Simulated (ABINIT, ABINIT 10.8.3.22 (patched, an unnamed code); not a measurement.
**BaO (Fm-3m): G0W0 on several meshes in ABINIT**

How does the mesh move the gap of BaO (Fm-3m)?

Calculated with ABINIT 10.8.3.22 (patched build); LDA and many-body steps on it, plane waves.

The database entry behind the starting cell differs from later determinations by our own check (about 0.7 % short), so it need not match the best structure at ambient conditions.

## Step 1: The starting structure

Symmetry: Fm-3m, No. 225, cubic system. The conventional cell has a = 5.500 Å, b = 5.500 Å, c = 5.500 Å, α = 90.00°, β = 90.00°, γ = 90.00°. Ba has 6 O at 2.75 Å nearest. Nearest to O lie 6 Ba at 2.75 Å. Farther neighbours and most contacts between anions are not listed.

The cell and positions come from the Crystallography Open Database and are kept as given unless a step says otherwise. Spin-orbit coupling is left out unless a step names it.

## Step 2: Empty states on the mesh, 4×4×4 mesh, 112 bands

This step: ABINIT 10.8.3.22 (patched build); DFT, LDA, plane waves, norm-conserving pseudopotentials.

The sums over transitions need many empty states on a uniform mesh; this step solves for them.

Input file run.abi:

```
acell 3*1.0 Angstrom
rprim 
  -0.000000000000 2.750000000000 2.750000000000
  2.750000000000 -0.000000000000 2.750000000000
  2.750000000000 2.750000000000 -0.000000000000
ntypat 2
znucl 56 8
natom 2
typat 1 2
xred 
  0.000000000000 0.000000000000 0.000000000000
  0.500000000000 0.500000000000 0.500000000000
pp_dirpath "pseudos"
pseudos "Ba.upf, O.upf"
ecut 36
ngkpt 4 4 4
nshiftk 1
shiftk 0 0 0
kptopt 1
chksymbreak 0
iscf -2
irdden 1
istwfk *1
nband 112
nbdbuf 10
tolwfr 1e-09
nstep 60
prtvol 0
indata_prefix "in"
outdata_prefix "out"
tmpdata_prefix "tmp"
```

Launch:

```console
$ abinit run.abi > log
```

Numbers of over 12 decimals in the logs are rounded to 6 here.

The program printed:

```text
.Version 10.8.3.22 of ABINIT. v10.8.2 released Aug 2026.

 Symmetries : space group Fm -3 m (#225); Bravais cF (face-center cubic)
[... echo of the input left out ...]
== DATASET  1 ==================================================================
-   mpi_nproc: 1, omp_nthreads: -1 (-1 if OMP is not activated)

--- !DatasetInfo
iteration_state: {dtset: 1, }
dimensions: {natom: 2, nkpt: 8, mband: 112, nsppol: 1, nspinor: 1, nspden: 1, mpw: 2914, }
cutoff_energies: {ecut:  36.0, pawecutdg:  -1.0, }
[...]
3.36207    3.36760    3.36760    3.36760    3.39364    3.39364    3.39364    3.39984
   3.39984    3.39984    3.50685    3.50685    3.52039    3.52039    3.52039    3.52162
 prteigrs : prtvol=0 or 1, do not print more k-points.

== END DATASET(S) ==============================================================
================================================================================

 -outvars: echo values of variables after computation  --------
            nband         112
             nkpt           8
          spgroup         225
 [... the other variables as echoed above ...]

 Calculation completed.
```

Elapsed: 55 s, on 1 MPI rank of Arm Neoverse V1, shared host; peak memory 0.1 GiB.

Numbers from this step:

* gap: 1.801 eV
* k of the valence top: 0.5, 0.5, 0
* k of the conduction bottom: 0.5, 0.5, 0
* least direct gap: 1.801 eV
* k points computed: 8
* lowest point of the top converged band, above the valence top: 86.8993 eV

On this mesh the gap is 1.801 eV.

The density comes from a self-consistent run that is not shown.

## Step 3: Screening, 4×4×4 mesh, 46 bands, screening to 114.3 eV

The RPA dielectric matrix is built and inverted for each q.

This step: RPA screening on LDA, plane waves, norm-conserving pseudopotentials.

Changes to run.abi since step 2:

```diff
@@ -20,10 +20,11 @@
 chksymbreak 0
-iscf -2
-irdden 1
 istwfk *1
-nband 112
-nbdbuf 10
-tolwfr 1e-09
-nstep 60
-prtvol 0
+occopt 1
+irdwfk 1
+optdriver 3
+nband 46
+ecuteps 4.2
+inclvkb 2
+awtr 1
+symchi 1
 indata_prefix "in"
```

Launch:

```console
$ abinit run.abi > log
```

The program printed:

```text
.Version 10.8.3.22 of ABINIT. v10.8.2 released Aug 2026.

 Symmetries : space group Fm -3 m (#225); Bravais cF (face-center cubic)
[... echo of the input left out ...]
== DATASET  1 ==================================================================
-   mpi_nproc: 1, omp_nthreads: -1 (-1 if OMP is not activated)

--- !DatasetInfo
iteration_state: {dtset: 1, }
dimensions: {natom: 2, nkpt: 8, mband: 46, nsppol: 1, nspinor: 1, nspden: 1, mpw: 2914, }
cutoff_energies: {ecut:  36.0, pawecutdg:  -1.0, }
electrons: {nelect:   1.60000000E+01, charge:   0.00000000E+00, occopt:   1.00000000E+00, tsmear:   1.00000000E-02, }

 SCREENING: Calculation of the susceptibility and dielectric matrices

 Based on a program developped by R.W. Godby, V. Olevano, G. Onida, and L. Reining.
 Incorporated in ABINIT by V. Olevano, G.-M. Rignanese, and M. Torrent.
.Using double precision arithmetic ; gwpc =  8

[... cell and pseudopotentials left out ...]
--------------------------------------------------------------------------------

 ==== K-mesh for the wavefunctions ====
 Number of points in the irreducible wedge :     8
[... list of points left out ...]
 Together with 48 symmetry operations and time-reversal symmetry
 yields    64 points in the full Brillouin Zone.

 ==== Q-mesh for the screening function ====
 Number of points in the irreducible wedge :     8
[... list of points left out ...]
 Together with 48 symmetry operations and time-reversal symmetry
 yields    64 points in the full Brillouin Zone.

 setmesh: FFT mesh size selected  =    27x   27x   27
          total number of points  =        19683

 vcoul_init : cutoff-mode = AUXILIARY_FUNCTION
 q-points for optical limit:   1
     1)      0.000010    0.000020    0.000030

- screening: taking advantage of time-reversal symmetry
- Maximum band index for partially occupied states nbvw = 8
- Remaining bands to be divided among processors   nbcw = 38
- Number of bands treated by each node ~38

 Number of electrons calculated from density =   16.0000; Expected =   16.0000
 average of density, n =  0.057003
 r_s =    1.6119
 omega_plasma =   23.0305 [eV]

 calculating chi0 at frequencies [eV] :
  1    0.000000E+00    0.000000E+00
  2    0.000000E+00    2.303049E+01

--------------------------------------------------------------------------------
  q-point number  1        q = ( 0.000000, 0.000000, 0.000000) [r.l.u.]
--------------------------------------------------------------------------------
[... chi0 elements left out ...]
 For q-point:  0.000010 0.000020 0.000030
  dielectric constant =   4.3463
  dielectric constant without local fields =   4.8213

  Average fulfillment of the sum rule on Im[epsilon] for q-point    1 :     60.02  [%]
[... wings left out ...]
  q-point number  2        q = ( 0.250000, 0.000000, 0.000000) [r.l.u.]
--------------------------------------------------------------------------------
[... chi0 elements left out ...]
  Average fulfillment of the sum rule on Im[epsilon] for q-point    2 :     80.40  [%]

 [... 6 further q-points ...]
```

It took 18 s on 1 MPI rank; peak memory 0.2 GiB.

Numbers from this step:

- ε∞ with local fields, on this mesh, along the program's q direction: 4.346
- the same without local fields: 4.821
- plasma frequency: 23.03 eV
- plane waves in the screening matrix: 113

Local fields lower ε∞ by 10 %. On a Γ-centred mesh this coarse the value itself is usually too large, while a short band sum pulls it down.

## Step 4: 4×4×4

The self-energy is evaluated for the states that the input lists, and the levels follow from it, in one-shot runs by the linearised quasiparticle equation.

This step: G0W0 on LDA, plane waves, norm-conserving pseudopotentials.

Changes to run.abi since step 3:

```diff
@@ -23,8 +23,17 @@
 irdwfk 1
-optdriver 3
+optdriver 4
 nband 46
+gwcalctyp 0
+ecutsigx 36
+symsigma 1
+nkptgw 2
+kptgw 
+  0.5000000000 0.5000000000 0.0000000000
+  0.0000000000 0.0000000000 0.0000000000
+bdgw 
+  6 10
+  6 12
 ecuteps 4.2
-inclvkb 2
-awtr 1
-symchi 1
+irdscr 1
+ppmodel 1
 indata_prefix "in"
```

Launch:

```console
$ abinit run.abi > log
```

The program printed:

```text
.Version 10.8.3.22 of ABINIT. v10.8.2 released Aug 2026.

 Symmetries : space group Fm -3 m (#225); Bravais cF (face-center cubic)
[... echo of the input left out ...]
== DATASET  1 ==================================================================
-   mpi_nproc: 1, omp_nthreads: -1 (-1 if OMP is not activated)

--- !DatasetInfo
iteration_state: {dtset: 1, }
dimensions: {natom: 2, nkpt: 8, mband: 46, nsppol: 1, nspinor: 1, nspden: 1, mpw: 2914, }
cutoff_energies: {ecut:  36.0, pawecutdg:  -1.0, }
electrons: {nelect:   1.60000000E+01, charge:   0.00000000E+00, occopt:   1.00000000E+00, tsmear:   1.00000000E-02, }

 SIGMA: Calculation of the GW corrections

 Based on a program developped by R.W. Godby, V. Olevano, G. Onida, and L. Reining.
 Incorporated in ABINIT by V. Olevano, G.-M. Rignanese, and M. Torrent.
.Using double precision arithmetic ; gwpc =  8

[... cell and pseudopotentials left out ...]
--------------------------------------------------------------------------------

 ==== K-mesh for the wavefunctions ====
 Number of points in the irreducible wedge :     8
[... list of points left out ...]
 Together with 48 symmetry operations and time-reversal symmetry
 yields    64 points in the full Brillouin Zone.

 ==== Q-mesh for screening function ====
 Number of points in the irreducible wedge :     8
[... list of points left out ...]
 Together with 48 symmetry operations and time-reversal symmetry
 yields    64 points in the full Brillouin Zone.

 vcoul_init : cutoff-mode = AUXILIARY_FUNCTION
 q-points for optical limit:   1
     1)      0.000010    0.000020    0.000030
 setmesh: FFT mesh size selected  =    40x   40x   40
          total number of points  =        64000

 Number of electrons calculated from density =   16.0000; Expected =   16.0000
 average of density, n =  0.057003
 r_s =    1.6119
 omega_plasma =   23.0305 [eV]

 === KS Band Gaps ===
  >>>> For spin  1
   Minimum direct gap =   1.8012 [eV], located at k-point      :   0.5000  0.5000  0.0000
   Fundamental gap    =   1.8012 [eV], Top of valence bands at :   0.5000  0.5000  0.0000
                                       Bottom of conduction at :   0.5000  0.5000  0.0000
 SIGMA fundamental parameters:
 PLASMON POLE MODEL  1
 number of plane-waves for SigmaX                 2891
 number of plane-waves for SigmaC and W            113
 number of plane-waves for wavefunctions          2891
 number of bands                                    46
 number of independent spin polarizations            1
 number of spinorial components                      1
 number of k-points in IBZ                           8
 number of q-points in IBZ                           8
 number of symmetry operations                      48
 number of k-points in BZ                           64
 number of q-points in BZ                           64
 number of frequencies for dSigma/dE                 9
 frequency step for dSigma/dE [eV]                0.25
 number of omega for Sigma on real axis              0
 max omega for Sigma on real axis  [eV]           0.00
 zcut for avoiding poles [eV]                     0.10

 EPSILON^-1 parameters (SCR file):
 dimension of the eps^-1 matrix on file            113
 dimension of the eps^-1 matrix used               113
 number of plane-waves for wavefunctions          2891
 number of bands                                    46
 number of q-points in IBZ                           8
 number of frequencies                               2
 number of real frequencies                          1
 number of imag frequencies                          1

 matrix elements of self-energy operator (all in [eV])

 Perturbative Calculation

--- !SelfEnergy_ee
iteration_state: {dtset: 1, }
kpoint     : [   0.500,    0.500,    0.000, ]
spin       : 1
KS_gap     :    1.801
QP_gap     :    3.093
Delta_QP_KS:    1.292
data: !SigmaeeData |
     Band     E0 <VxcDFT>   SigX SigC(E0)      Z dSigC/dE  Sig(E)    E-E0       E
        6   5.226 -18.429 -23.463   4.606   0.770  -0.298 -18.759  -0.329   4.897
        7   5.226 -18.429 -23.463   4.606   0.770  -0.298 -18.759  -0.329   4.897
        8   5.446 -18.417 -23.293   4.442   0.775  -0.290 -18.753  -0.336   5.110
        9   7.248  -9.085  -4.483  -3.472   0.847  -0.181  -8.128   0.956   8.204
       10  11.511 -11.877  -6.696  -3.636   0.837  -0.195 -10.585   1.293  12.804

--- !SelfEnergy_ee
iteration_state: {dtset: 1, }
kpoint     : [   0.000,    0.000,    0.000, ]
spin       : 1
KS_gap     :    3.878
QP_gap     :    5.199
Delta_QP_KS:    1.322
data: !SigmaeeData |
     Band     E0 <VxcDFT>   SigX SigC(E0)      Z dSigC/dE  Sig(E)    E-E0       E
        6   4.993 -18.277 -23.455   4.728   0.768  -0.302 -18.623  -0.346   4.647
[...]
10  10.087 -10.115  -4.929  -3.749   0.842  -0.188  -8.904   1.210  11.297
       11  10.087 -10.115  -4.929  -3.749   0.842  -0.188  -8.904   1.210  11.297
       12  10.087 -10.115  -4.929  -3.749   0.842  -0.188  -8.904   1.210  11.297

== END DATASET(S) ==============================================================
================================================================================

 -outvars: echo values of variables after computation  --------
           etotal      0.0000000000E+00
            nband          46
             nkpt           8
          spgroup         225
 [... the other variables as echoed above ...]

 Calculation completed.
```

It took 7.3 s on 1 MPI rank; peak memory 0.21 GiB.

This step gave:

```yaml
g0w0_gap_on_the_points_computed: 3.094 eV
starting_gap_on_the_mesh: 1.801 eV
k_of_the_valence_top: 0.5, 0.5, 0
k_of_the_conduction_bottom: 0.5, 0.5, 0
z_at_the_valence_top: 0.775
z_at_the_conduction_bottom: 0.847
least_direct_g0w0_gap_on_the_computed_points: 3.094 eV
```

The gap on the mesh goes from 1.80 eV to 3.09 eV, a correction of +1.29 eV.

## Step 5: Empty states on the mesh, 6×6×6 mesh, 50 bands

This step: DFT, LDA, plane waves, norm-conserving pseudopotentials.

Changes to run.abi since step 4:

```diff
@@ -15,3 +15,3 @@
 ecut 36
-ngkpt 4 4 4
+ngkpt 6 6 6
 nshiftk 1
@@ -20,20 +20,10 @@
 chksymbreak 0
+iscf -2
+irdden 1
 istwfk *1
-occopt 1
-irdwfk 1
-optdriver 4
-nband 46
-gwcalctyp 0
-ecutsigx 36
-symsigma 1
-nkptgw 2
-kptgw 
-  0.5000000000 0.5000000000 0.0000000000
-  0.0000000000 0.0000000000 0.0000000000
-bdgw 
-  6 10
-  6 12
-ecuteps 4.2
-irdscr 1
-ppmodel 1
+nband 50
+nbdbuf 4
+tolwfr 1e-09
+nstep 60
+prtvol 0
 indata_prefix "in"
```

Launch:

```console
$ abinit run.abi > log
```

The program printed:

```text
.Version 10.8.3.22 of ABINIT. v10.8.2 released Aug 2026.

 Symmetries : space group Fm -3 m (#225); Bravais cF (face-center cubic)
[... echo of the input left out ...]
== DATASET  1 ==================================================================
-   mpi_nproc: 1, omp_nthreads: -1 (-1 if OMP is not activated)

--- !DatasetInfo
iteration_state: {dtset: 1, }
dimensions: {natom: 2, nkpt: 16, mband: 50, nsppol: 1, nspinor: 1, nspden: 1, mpw: 2914, }
cutoff_energies: {ecut:  36.0, pawecutdg:  -1.0, }
[...]
1.51580    1.55180    1.55180    1.55180    1.69353    1.69850    1.69850    1.69850
   1.78107    1.78107    1.78107    1.80751    1.80751    1.80751    1.87754    1.87754
   1.87754    1.94161
 prteigrs : prtvol=0 or 1, do not print more k-points.

== END DATASET(S) ==============================================================
================================================================================

 -outvars: echo values of variables after computation  --------
            nband          50
             nkpt          16
          spgroup         225
 [... the other variables as echoed above ...]

 Calculation completed.
```

The job ended after 37 s (1 MPI rank; peak memory 0.09 GiB).

This step gave:

| Item | Value |
| --- | --- |
| gap | 1.801 eV |
| k of the valence top | 0.5, 0.5, 0 |
| k of the conduction bottom | 0.5, 0.5, 0 |
| least direct gap | 1.801 eV |
| k points computed | 16 |
| lowest point of the top converged band, above the valence top | 43.74 eV |

On this mesh the gap is 1.801 eV.

(Part 1 of 2 ends here.)

[Paths, hosts, dates, memory and timing lines, banners, echoed tables and standing remarks are left out of the program output.]

[Logs are printed without paths, hosts, clocks, repeated set-up lines and the standing remarks that a program may print on its own settings, such as how far it seeks lower states.]

[Runs of the session that timed out or met a known fault of the program may be left out.]

[Hosts, paths, dates, database ids (printed as entryN), source tags and the programs' standing remarks are cut or masked in the printed files.]

[G0W0 gaps are taken among the corrected bands and points alone; a level outside them can change the order at an edge.]

[Where the unnamed code stands beside ABINIT at settings called matched, ABINIT's density can come from a denser mesh and the files from another edition; pairs whose starting gaps differed by over 0.03 eV were left out, so agreement reads better than it is.]
